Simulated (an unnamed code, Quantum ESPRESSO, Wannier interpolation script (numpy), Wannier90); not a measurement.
# MnHg: anisotropy of the anomalous Hall effect, part 2 of 2

The moments of MnHg are set along different axes. Does the Hall vector follow them, and does its size change?

unnamed code; PBE, plane waves, spinors with spin–orbit coupling; Wannier interpolation.

So far. Step 4 (Berry-phase sums): On the meshes from coarse to fine the spin Hall component z:xy at 300 K reads 102, 112 and 112 (hbar/e) S/cm. The last step changes it by under 1 %, so at the Fermi energy the sum has settled for this model. Step 5 (Self-consistent run, the unnamed code): The run ends ferromagnetic, in the typed pattern.

## (7) Interpolation on dense meshes

Level of this step: Wannier interpolation of PBE plane-wave DFT on spinors with spin-orbit coupling, norm-conserving fully relativistic potentials; rigid bands, intrinsic parts; majority spin along the axis (Wannier interpolation script (numpy)).

The script again builds its own model from the overlaps and sums it.

berry.in

```
seed = w
model = projections
fermi_energy = 16.70515
temperature = 300
threads = 2
electrons = 19
moments = 3.618 -0.000 -0.000  0.020 -0.000 -0.000
meshes = 16 16 16  32 32 32  48 48 48
reduce_mesh = true
outer_window = 6.7 52.88
frozen_window = 6.7 19.71
subspace_iterations = 15
spread_steps = 150
start = atomic
l_leaves_out = 2 5  # p shells of the metals
broadening = 0.2
plane = -0.5 -0.5 -0.0  1 0 0  0 1 0
plane_points = 61
node_window = 0.2
node_mesh = 14
tight_binding_limit = true
bands_file = bands.tsv
path = 0 0 0  0 0.5 0  0.5 0.5 0  0 0 0  0 0 0.5  0 0.5 0.5
check_window = 1.5
```

The run is started by

```sh
$ python berry.py berry.in
```

Output:

```text
Wannier interpolation of Berry-phase quantities

 bands 92, functions 36, k-points 64 (4 4 4), neighbours 6
 states in the outer window: 66 to 75; frozen: 22 to 26
 subspace: Omega_I = 25.4765 A^2 after 15 iterations; least singular value of the projections 1.17e-01; spread descent 150 steps; share on the trial orbitals 0.9875
 total spread 31.5073 A^2
   n      centre (A)                     spread (A^2)
   1    1.6514    0.9500    1.6580     1.0082
   2    1.6700    2.3359    1.6551     1.0079
   3    1.6451    1.6428    0.9614     1.0098
   4    1.6472    1.6460    2.3612     1.0177
   5    0.9491    1.6366    1.6554     1.0121
   6    0.9477    1.6651    1.6588     1.0158
[...]
sums are averaged over 8 operations of the point group (4 with time reversal)
 Fermi level of the model for 19 electrons at 300 K: 16.6394 eV (-66 meV from the typed one)

 bands on the path within 1.5 eV of the Fermi level: miss against the run's own, r.m.s. 20.8 meV, largest 136 meV (684 levels)
 model ready after 15 s

 anomalous Hall conductivity at the Fermi level (S/cm)
   mesh            T = 0: yz          zx          xy    |  T: yz          zx          xy       seconds   points summed
   16   16   16        -58.0         0.0         0.0  |       -83.9         0.0         0.0       4.6      4096
   32   32   32        143.0         0.0         0.0  |        13.5         0.0         0.0       8.9      8000
   48   48   48        -58.1         0.0         0.0  |       -31.7         0.0         0.0      24.2     21952
 mesh 16 16 16: spin Hall z:xy x:yz y:zx     -78.6      92.1     -92.6; orbital     997.4    1037.1    1004.3; Nernst  -0.651   0.000   0.000
 mesh 32 32 32: spin Hall z:xy x:yz y:zx     -75.4     111.7     -30.1; orbital    1028.0    1018.4    1013.4; Nernst   0.476   0.000   0.000
 mesh 48 48 48: spin Hall z:xy x:yz y:zx     -85.4      91.5     -18.6; orbital    1031.2    1022.6    1007.7; Nernst   0.064   0.000   0.000
 without the off-diagonal position elements, mesh 32 32 32, at T:        24.0         0.0         0.0
 largest part removed by the averaging on the shifted mesh 16 16 16 (noise of model and mesh): ahc 4, shc 17, ohc 14

 at the Fermi level, T = 300 K: states below 19.001, density of states 1.305 /eV a cell
 anomalous Nernst conductivity yz zx xy (A/(m K)):     0.064     0.000     0.000
 plasma energies xx yy zz (eV):    5.676    5.883    5.993
 spin moment of the model (muB):    3.995    0.000    0.000
 orbital moment about the atoms (muB):   0.0112   0.0000   0.0000
 spin Hall conductivity ((hbar/e) S/cm); rows current, columns field
   x         0.0        0.0        0.0
             0.0        0.0       91.5
             0.0      -88.9        0.0
   y         0.0        0.0       90.1
             0.0        0.0        0.0
           -18.6        0.0        0.0
   z         0.0      -85.4        0.0
            17.9        0.0        0.0
             0.0        0.0        0.0
 orbital (atom-centred) Hall conductivity ((hbar/e) S/cm); rows current, columns field
   x         0.0        0.0        0.0
             0.0        0.0     1022.6
             0.0    -1018.5        0.0
   y         0.0        0.0    -1055.9
             0.0        0.0        0.0
          1007.7        0.0        0.0
   z         0.0     1031.2        0.0
          -989.6        0.0        0.0
             0.0        0.0        0.0
[...]
curvature map on 61 x 61 points: largest |Omega| x y z (A^2)       23.7       44.5       14.5

 touching points of neighbouring bands within 0.2 eV: 16 found (3 s; the search isn't exhaustive)
    k (fractional)              lower band  E-EF (eV)  Chern number
   0.0013  -0.2720   0.0541       19       0.164 line or unresolved
  -0.0025  -0.2735  -0.0675       19       0.165 line or unresolved
  -0.1818  -0.1787   0.0956       18       0.124 line or unresolved
   0.1805   0.1770   0.0925       18       0.128 line or unresolved
  -0.0016   0.3061   0.1908       19       0.082       -1
  -0.1744   0.1127  -0.1700       18       0.141 line or unresolved
   0.0006  -0.2702   0.0289       19       0.162 line or unresolved
  -0.0001  -0.0025  -0.2635       19       0.150 line or unresolved
  -0.2672  -0.0003   0.0000       19       0.161 line or unresolved
  -0.0049  -0.0710   0.2683       19       0.155 line or unresolved
   0.0010   0.2704  -0.0325       19       0.162 line or unresolved
   0.0003   0.2696  -0.0123       19       0.161 line or unresolved
   0.0026  -0.2987   0.1730       19       0.122 line or unresolved
   0.2672  -0.0001   0.0002       19       0.161 line or unresolved
  -0.0025   0.2150  -0.3121       19       0.030 line or unresolved
   0.0000  -0.0014   0.2635       19       0.150 line or unresolved

 done after 65 s
```

Wall time 65 s (2 threads of Intel Xeon 6975P-C (Granite Rapids), shared host); peak memory 0.32 GiB; 1.9 min of CPU time.

Counting electrons on the dense mesh moves the Fermi energy by -66 meV from the typed one; the mesh and smearing of the self-consistent run and the miss of the model all enter. All sums of the script use the moved value.

The model follows the run's bands within 1.5 eV of the Fermi energy to 21 meV r.m.s. and 136 meV at worst, inside the 50 and 400 meV that were set as limits.

On the meshes from coarse to fine the Hall conductivity along the spin axis at 300 K reads -84, 14 and -32 S/cm. The last step changes it by about 143 %, so the sum is not converged.

On the meshes from coarse to fine the spin Hall component x:yz at 300 K reads 92, 112 and 92 (hbar/e) S/cm. The last step changes it by about 22 %, so the sum is not converged.

T = 300 K, mesh [48, 48, 48]. Table of anomalous Hall conductivity, yz by shift of the Fermi energy, zero at the neutral filling:

| shift of the Fermi energy (eV) | anomalous Hall conductivity, yz (S/cm) |
| --- | --- |
| -1.50 | -170 |
| -1.40 | -194 |
| -1.30 | -245 |
| -1.20 | -294 |
| -1.10 | -295 |
| -1.00 | -282 |
| -0.90 | -370 |
| -0.80 | -370 |
| -0.65 | -302 |
| -0.55 | -242 |
| -0.45 | -216 |
| -0.35 | -166 |
| -0.25 | -109 |
| -0.15 | -53.1 |
| -0.05 | -26.6 |
| 0.00 | -31.7 |
| 0.05 | -42.8 |
| 0.15 | -112 |
| 0.25 | -110 |
| 0.35 | -120 |
| 0.45 | -255 |
| 0.55 | -373 |
| 0.65 | -540 |
| 0.80 | 134 |
| 0.90 | 442 |
| 1.00 | 104 |
| 1.10 | 125 |
| 1.20 | 72.5 |
| 1.30 | -179 |
| 1.40 | 165 |
| 1.50 | 573 |

T = 300 K, mesh [48, 48, 48]. Table of spin Hall conductivity, x:yz by shift of the Fermi energy, zero at the neutral filling:

shift of the Fermi energy (eV), spin Hall conductivity, x:yz ((hbar/e) S/cm) and a bar from the least value:
```
    -1.50        260 ##############################
    -1.40        197 ###########################
    -1.35        170 #########################
    -1.25        147 ########################
    -1.20        152 #########################
    -1.10        140 ########################
    -1.00        135 ########################
    -0.95        152 #########################
    -0.85        142 ########################
    -0.75        197 ###########################
    -0.70        198 ###########################
    -0.60        174 ##########################
    -0.55        159 #########################
    -0.45        166 #########################
    -0.35        154 #########################
    -0.30        147 ########################
    -0.20        134 ########################
    -0.10        117 #######################
    -0.05        110 ######################
     0.00         92 #####################
     0.05         70 ####################
     0.10         44 ###################
     0.20          3 #################
     0.30        -30 ###############
     0.35        -56 ##############
     0.45       -141 ##########
     0.55       -216 ######
     0.60       -254 ####
     0.70       -334 
     0.75       -305 #
     0.85       -237 #####
     0.95       -196 #######
     1.00       -182 ########
     1.10       -134 ##########
     1.20        -71 #############
     1.25        -37 ###############
     1.35       -116 ###########
     1.40       -105 ############
     1.50        -77 #############
```

## (8) Trends

| run | Hall conductivity along the spin axis (S/cm) | miss along the path near the Fermi energy, r.m.s. (eV) | Hall vector (S/cm) |
| --- | --- | --- | --- |
| spin along (0.00, 0.00, 1.00) | 7 | 0.0207 | (0, 0, 7) |
| spin along (1.00, 0.00, 0.00) | -32 | 0.0208 | (-32, 0, 0) |

## (9) What came out

```yaml
hall_conductivity_along_the_spin_axis_spin_along_0p00_0p00_1p00: 7 S/cm, in doubt
hall_conductivity_along_the_spin_axis_spin_along_1p00_0p00_0p00: -32 S/cm, in doubt
```

In words: The part along the spin axis is 7 and -32 S/cm for the axes in turn; the spread, 39, is no larger than the last mesh step of the sums (45), so no anisotropy is resolved. In doubt for spin along (0.00, 0.00, 1.00): the Hall value (on the coarsest mesh the averaging over the point group removed a part that isn't small against it). In doubt for spin along (1.00, 0.00, 0.00): the Hall value (not converged in the mesh) and the spin Hall value (not converged in the mesh). The free energy is lowest for spin along (0.00, 0.00, 1.00), by 0.18 meV a cell; on these meshes that difference is a rough guide at best. Only the intrinsic part is computed; wherever there are carriers, scattering adds side-jump and skew parts of either sign. The typed magnetic state was kept; it was not shown to be the lowest, and a real sample may order otherwise.

[Logs and program files are shortened in this print: banners, set-up blocks, solver, clock and traceback lines can be left out without a mark of their own.]

[Logs are printed without paths, hosts, clocks, repeated set-up lines and the standing remarks that a program may print on its own settings, such as how far it seeks lower states.]

[Hosts, paths, dates, database ids (printed as entryN), source tags and the programs' standing remarks are cut or masked in the printed files.]

[Where a cell is said to come from a database of computed structures, the database is the Materials Project.]

[Lattice constants of own cells that a recipe calls measured were typed without a cited source.]

[This study's Quantum ESPRESSO runs used version 7.5.]
